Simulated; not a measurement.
# V_P (site 1) (+3) in a 72-atom cell of CdP2 (Pna2_1)

Wanted: the geometry of V_P (site 1) at charge +3 in CdP2 (Pna2_1), and the states that it brings. We take a cell of 72 host atoms with 1 P taken out.

Calculated with an electronic-structure code; plane-wave PAW DFT, PBEsol, HSE06 and PBE0 form with 0.099 exact exchange; relaxation and single points of a defect supercell at fixed charge in a uniform background.

Most raw output is cut from this account.

In doubt: the hybrid run may have settled on a false gap or state (steps 4, 5), so the values of those runs are not to be relied on.

## 1. Set-up

The cell holds 71 atoms: 24 Cd and 47 P. Its edges and angles: a = 11.331 Å, b = 11.331 Å, c = 15.621 Å, α = 90.0°, β = 90.0°, γ = 122.6°. It derives from CdP2 (space group Pna2_1). Nearest the centre at fractional (0.641, 0.635, 0.533): P41 at 2.17 Å, P43 at 2.21 Å, Cd29 at 2.59 Å, Cd32 at 2.62 Å, P39 at 3.57 Å, P63 at 3.57 Å, Cd31 at 3.78 Å, Cd52 at 3.85 Å. The cell carries charge +3.

As a file:

```xyz
71
Lattice="9.9400 5.4399 0.0000 -9.9400 5.4399 0.0000 0.0000 0.0000 15.6209" Properties=species:S:1:pos:R:3 pbc="T T T"
Cd    3.4602    2.1796    1.2883
Cd    3.4602    7.6195    1.2883
Cd   -3.4602    3.2603    3.8918
Cd   -3.4602    8.7002    3.8918
Cd   -1.5098    5.9803    1.2883
Cd    8.4302    5.9803    1.2883
Cd   -8.4302    4.8996    3.8918
Cd    1.5098    4.8996    3.8918
P    -4.9099    6.6624    3.1137
P     5.0301    6.6624    3.1137
P    -5.0301    4.2174    0.5102
P     4.9099    4.2174    0.5102
P     0.0601    1.4974    3.1137
P     0.0601    6.9374    3.1137
P    -0.0601    3.9425    0.5102
P    -0.0601    9.3824    0.5102
P     1.1877    3.0451    2.0926
P     1.1877    8.4850    2.0926
P    -1.1877    2.3948    4.6961
P    -1.1877    7.8347    4.6961
P    -3.7823    5.1148    2.0926
P     6.1577    5.1148    2.0926
P    -6.1577    5.7651    4.6961
P     3.7823    5.7651    4.6961
Cd    3.4602    2.1796    6.4953
Cd    3.4602    7.6195    6.4953
Cd   -3.4602    3.2603    9.0987
Cd   -3.4602    8.7002    9.0987
Cd   -1.5098    5.9803    6.4953
Cd    8.4302    5.9803    6.4953
Cd   -8.4302    4.8996    9.0987
Cd    1.5098    4.8996    9.0987
P    -4.9099    6.6624    8.3206
P     5.0301    6.6624    8.3206
P    -5.0301    4.2174    5.7172
P     4.9099    4.2174    5.7172
P     0.0601    1.4974    8.3206
P    -0.0601    3.9425    5.7172
P    -0.0601    9.3824    5.7172
P     1.1877    3.0451    7.2996
P     1.1877    8.4850    7.2996
P    -1.1877    2.3948    9.9030
P    -1.1877    7.8347    9.9030
P    -3.7823    5.1148    7.2996
P     6.1577    5.1148    7.2996
P    -6.1577    5.7651    9.9030
P     3.7823    5.7651    9.9030
Cd    3.4602    2.1796   11.7022
Cd    3.4602    7.6195   11.7022
Cd   -3.4602    3.2603   14.3058
Cd   -3.4602    8.7002   14.3058
Cd   -1.5098    5.9803   11.7022
Cd    8.4302    5.9803   11.7022
Cd   -8.4302    4.8996   14.3058
Cd    1.5098    4.8996   14.3058
P    -4.9099    6.6624   13.5277
P     5.0301    6.6624   13.5277
P    -5.0301    4.2174   10.9241
P     4.9099    4.2174   10.9241
P     0.0601    1.4974   13.5277
P     0.0601    6.9374   13.5277
P    -0.0601    3.9425   10.9241
P    -0.0601    9.3824   10.9241
P     1.1877    3.0451   12.5065
P     1.1877    8.4850   12.5065
P    -1.1877    2.3948   15.1101
P    -1.1877    7.8347   15.1101
P    -3.7823    5.1148   12.5065
P     6.1577    5.1148   12.5065
P    -6.1577    5.7651   15.1101
P     3.7823    5.7651   15.1101
```

The host's dielectric constants go in as inputs: (9.63, 10.09, 10.46) for the electrons alone, (11.73, 12.50, 11.74) with the ions, computed on the host (DFPT, PBEsol).

The cell's shortest repeat is 10.9 Å.

## 2. Relaxation, PBEsol

Each atom starts 0.08 Å or so off its site in a random direction. Forces are taken at the zone centre alone. The cell holds 3 electrons fewer than the neutral one, with a uniform background that keeps it neutral on the whole.

File qp3.relax/input.yaml:

```yaml
crystal:
  lattice:
    - [9.94001321, 5.43991684, 0.0]
    - [-9.94001321, 5.43991684, 0.0]
    - [0.0, 0.0, 5.20695796]
  atoms:
    - { symbol: Cd, position: [0.374388, 0.026283, 0.247422] }
    - { symbol: Cd, position: [0.874388, 0.526283, 0.247422] }
    - { symbol: Cd, position: [0.125612, 0.473717, 0.747422] }
    - { symbol: Cd, position: [0.625612, 0.973717, 0.747422] }
    - { symbol: Cd, position: [0.473717, 0.625612, 0.247422] }
    - { symbol: Cd, position: [0.973717, 0.125612, 0.247422] }
    - { symbol: Cd, position: [0.026283, 0.874388, 0.747422] }
    - { symbol: Cd, position: [0.526283, 0.374388, 0.747422] }
    - { symbol: P, position: [0.365394, 0.859339, 0.597986] }
    - { symbol: P, position: [0.865394, 0.359339, 0.597986] }
    - { symbol: P, position: [0.134606, 0.640661, 0.097986] }
    - { symbol: P, position: [0.634606, 0.140661, 0.097986] }
    - { symbol: P, position: [0.140661, 0.134606, 0.597986] }
    - { symbol: P, position: [0.640661, 0.634606, 0.597986] }
    - { symbol: P, position: [0.359339, 0.365394, 0.097986] }
    - { symbol: P, position: [0.859339, 0.865394, 0.097986] }
    - { symbol: P, position: [0.339632, 0.220135, 0.401893] }
    - { symbol: P, position: [0.839632, 0.720135, 0.401893] }
    - { symbol: P, position: [0.160368, 0.279865, 0.901893] }
    - { symbol: P, position: [0.660368, 0.779865, 0.901893] }
    - { symbol: P, position: [0.279865, 0.660368, 0.401893] }
    - { symbol: P, position: [0.779865, 0.160368, 0.401893] }
    - { symbol: P, position: [0.220135, 0.839632, 0.901893] }
    - { symbol: P, position: [0.720135, 0.339632, 0.901893] }
  supercell: [1, 1, 3]
  defects: [{ vacancy: 37 }]
total_charge: 3
basis:
  ecutwfc: 420
  xc_grid: 2
hamiltonian:
  xc: pbesol
kpoints:
  mp_grid: { grid: [1, 1, 1] }
scf:
  occupations: { method: fixed }
  max_iter: 100
output:
  forces: true
  charged_corrections:
    epsilon: [9.63, 10.09, 10.46]
    static_epsilon: [11.73, 12.5, 11.74]
    defect_position: [0.640488, 0.634018, 0.532707]
relax:
  f_tol: 0.02
  max_steps: 60
  random_displacement: { amplitude: 0.08, seed: 7464 }
checkpoint:
  write: "../qp3.relax.run"
  compress: false
  write_wavefunctions: true
  write_every: 100000
```

On the command line:

```sh
dft run input.yaml --threads 32 --pin off --max-ram 131891MiB --backend cuda --events-out ev --progress --plain --runs-dir out
```

Run time: 7.1 s. Hardware: 1 × NVIDIA GB200 with 32 threads of Arm Neoverse V2, shared host; peak memory 1.6 GiB; 29 s of CPU time.

Relaxation path:

```tsv
step	energy less that of the first step (eV)	largest force component (eV/Å)
1	0.0000	1.3488
2	-1.8490	0.5442
3	-2.1765	0.3458
4	-2.3114	0.2652
5	-2.3891	0.1477
6	-2.4216	0.2273
7	-2.4513	0.0969
8	-2.3695	0.3185
9	-2.4608	0.0375
10	-2.4647	0.0358
11	-2.4589	0.0907
12	-2.4674	0.0124
```

Relaxation steps 8, 11 were tried and not accepted.

The atoms that moved most (Å, from the sites as typed, ahead of the random displacement, the mean shift of all atoms taken out):

```tsv
atom	dx	dy	dz	length
P41	-0.605	-0.066	0.551	0.821
Cd29	-0.255	-0.166	-0.357	0.470
P43	0.289	0.014	-0.353	0.456
Cd32	0.227	-0.328	0.093	0.409
P39	-0.017	-0.153	0.214	0.264
Cd26	0.201	-0.050	-0.054	0.214
Cd31	0.111	0.143	-0.009	0.181
P63	0.091	-0.042	-0.081	0.129
```

The largest force component ends at 0.0124 eV/Å, within the tolerance of 0.02 eV/Å. The energy fell by 2.47 eV, counted from the randomly displaced start.

The atoms nearest to the centre after the run:

```tsv
atom	distance (Å)
P41	1.640
P43	1.807
Cd32	3.024
Cd29	3.063
P39	3.316
P63	3.482
Cd52	3.824
Cd28	3.937
Cd31	3.947
P62	3.947
P20	3.968
P38	3.992
```

Among the atoms that came to bonding distance: P43–P41 2.33 Å (from 3.58).

## 3. Levels and charges at this geometry

The energy is taken again at one point at (¼, ¼, ¼), on the same structure. This run also reports how far each state near the gap is spread.

The sampling is now one point at (¼, ¼, ¼).

File qp3.semi/input.yaml:

```yaml
crystal:
  checkpoint: "../qp3.relax.run"
  host: checkpoint
total_charge: 3
basis:
  ecutwfc: 420
  xc_grid: 2
hamiltonian:
  xc: pbesol
kpoints:
  mp_grid: { grid: [1, 1, 1], shift: [0.25, 0.25, 0.25] }
scf:
  occupations: { method: fixed }
  max_iter: 100
output:
  forces: true
  charged_corrections:
    epsilon: [9.63, 10.09, 10.46]
    static_epsilon: [11.73, 12.5, 11.74]
    defect_position: [0.640488, 0.634018, 0.532707]
  eigenvalues: true
  eigenstates: { localisation: true }
checkpoint:
  read: "../qp3.relax.run"
  write: "../qp3.semi.run"
  compress: false
  write_wavefunctions: false
  write_every: 100000
```

Elapsed: 3 s, on 1 × NVIDIA GB200 with 32 threads; peak memory 1.8 GiB; 13 s of CPU time.

Under PBEsol at one point at (¼, ¼, ¼) the largest force component on this structure is 0.25 eV/Å, so it isn't at rest in these settings.

From eigenstates.tsv, first k-point; energies on the run's zero. The participation number counts the atoms that a state is spread over, of 71; bands count from 0.

```tsv
spin	band	energy (eV)	occupation	participation	largest share on	share
both	350	6.547	2.00	59.9	P56	0.04
both	351	6.579	2.00	53.4	P33	0.04
both	352	6.606	2.00	45.4	P10	0.07
both	353	6.680	2.00	45.5	P16	0.06
both	354	6.700	2.00	45.8	P57	0.06
both	355	6.716	2.00	43.8	P11	0.05
both	356	6.919	0.00	16.3	P41	0.17
both	357	8.070	0.00	16.9	P41	0.13
both	358	8.378	0.00	38.6	Cd29	0.09
both	359	8.428	0.00	48.6	Cd32	0.07
both	360	8.599	0.00	60.5	Cd29	0.04
```

Under PBEsol at one point at (¼, ¼, ¼), the highest filled state is spread over 44 of 71 atoms, and the lowest empty one, 0.20 eV above it, is spread over 16 of 71 atoms.

## 4. Levels and charges at this geometry, HSE06

Exact exchange opens the gap and lessens the self-interaction that spreads bound carriers; this run is a single point, since a relaxation would cost many times more. This run also reports how far each state near the gap is spread.

The sampling is now the zone centre alone.

qp3.hyb/input.yaml, as its differences from qp3.semi/input.yaml of step 3:

```diff
@@ -8,5 +8,5 @@
 hamiltonian:
-  xc: pbesol
+  xc: hse06
 kpoints:
-  mp_grid: { grid: [1, 1, 1], shift: [0.25, 0.25, 0.25] }
+  mp_grid: { grid: [1, 1, 1] }
 scf:
@@ -24,3 +24,3 @@
   read: "../qp3.relax.run"
-  write: "../qp3.semi.run"
+  write: "../qp3.hyb.run"
   compress: false
```

The job ended after 9.1 s (1 × NVIDIA GB200 with 32 threads; peak memory 2.4 GiB; 31 s of CPU time).

Under HSE06 at the zone centre alone the largest force component on this structure is 0.43 eV/Å, so it isn't at rest in these settings.

Under HSE06 at the zone centre alone, the highest filled state is spread over 37 of 71 atoms, and the lowest empty one, 0.54 eV above it, is spread over 13 of 71 atoms.

## 5. Single point, PBE0 form with 0.099 exact exchange

Exact exchange opens the gap and lessens the self-interaction that spreads bound carriers; this run is a single point, since a relaxation would cost many times more.

qp3.hyb2/input.yaml, as its differences from qp3.hyb/input.yaml of step 4:

```diff
@@ -8,3 +8,3 @@
 hamiltonian:
-  xc: hse06
+  xc: { preset: pbe0, exx: 0.099 }
 kpoints:
@@ -21,6 +21,5 @@
   eigenvalues: true
-  eigenstates: { localisation: true }
 checkpoint:
   read: "../qp3.relax.run"
-  write: "../qp3.hyb.run"
+  write: "../qp3.hyb2.run"
   compress: false
```

Elapsed: 7.5 s, on 1 × NVIDIA GB200 with 32 threads; peak memory 2.4 GiB.

Under PBE0 form with 0.099 exact exchange at the zone centre alone the largest force component on this structure is 0.22 eV/Å, so it isn't at rest in these settings. Filled and empty levels lie 0.62 eV apart, against 0.29 eV under PBEsol at the same k-points.

## 6. Summary of results

* charge: +3
* total moment: none, the run has no spin polarisation
* energy gained in the first finished relaxation of this state as set up: 2.47 eV, from the randomly displaced start
* largest displacement from the ideal sites (PBEsol): 0.82 Å
* atoms nearest to the centre (PBEsol): P 1.64, P 1.81, Cd 3.02, Cd 3.06, P 3.32, P 3.48 Å
* highest filled state at the first k-point (PBEsol, one point at (¼, ¼, ¼)): spread over 44 of 71 atoms
* lowest empty state at the first k-point (PBEsol, one point at (¼, ¼, ¼)): 0.20 eV above it, spread over 16 of 71 atoms
* highest filled state at the first k-point (HSE06, zone centre alone): spread over 37 of 71 atoms
* lowest empty state at the first k-point (HSE06, zone centre alone): 0.54 eV above it, spread over 13 of 71 atoms

At charge +3 the cell relaxes by 2.47 eV from its start (a figure that depends in part on that start) in its first finished relaxation; after the last one (PBEsol) atoms stand up to 0.82 Å from the ideal sites; at the first k-point (PBEsol, one point at (¼, ¼, ¼)) the highest filled state is spread over 44 of 71 atoms and the lowest empty one lies 0.20 eV above it. The energy fell by 2.467 eV from the randomly displaced start; against the sites as typed, P41 ends farthest off, by 0.82 Å, once the mean shift is taken out. Under PBEsol at one point at (¼, ¼, ¼) the largest force component on this structure is 0.25 eV/Å, so it isn't at rest in these settings. Under PBEsol at one point at (¼, ¼, ¼), the place-levels run that reads this state adds a band-filling term of -0.75 eV, which it does where it finds carriers beyond a band edge of the host. Under HSE06 at the zone centre alone the largest force component on this structure is 0.43 eV/Å, so it isn't at rest in these settings. Under HSE06 at the zone centre alone, the place-levels run that reads this state adds a band-filling term of -0.33 eV, which it does where it finds carriers beyond a band edge of the host. Limits (PBEsol results): one k-point off the zone centre stands for the whole zone; PBEsol makes the gap too small and tends to spread out bound carriers; spin–orbit coupling, which can matter with heavy atoms, is left out; force components of up to 0.25 eV/Å remain in a run at the final settings.

[Logs are printed without paths, hosts, clocks, repeated set-up lines and the standing remarks that a program may print on its own settings, such as how far it seeks lower states.]

[Hosts, paths, dates, database ids (printed as entryN), source tags and the programs' standing remarks are cut or masked in the printed files.]

[A defect's name tells the site on which it was built; relaxed atoms can leave that site.]

[For some hosts the program warned that the k-mesh of the response run may be too coarse for force constants and the static dielectric constant; such warnings are not shown here.]
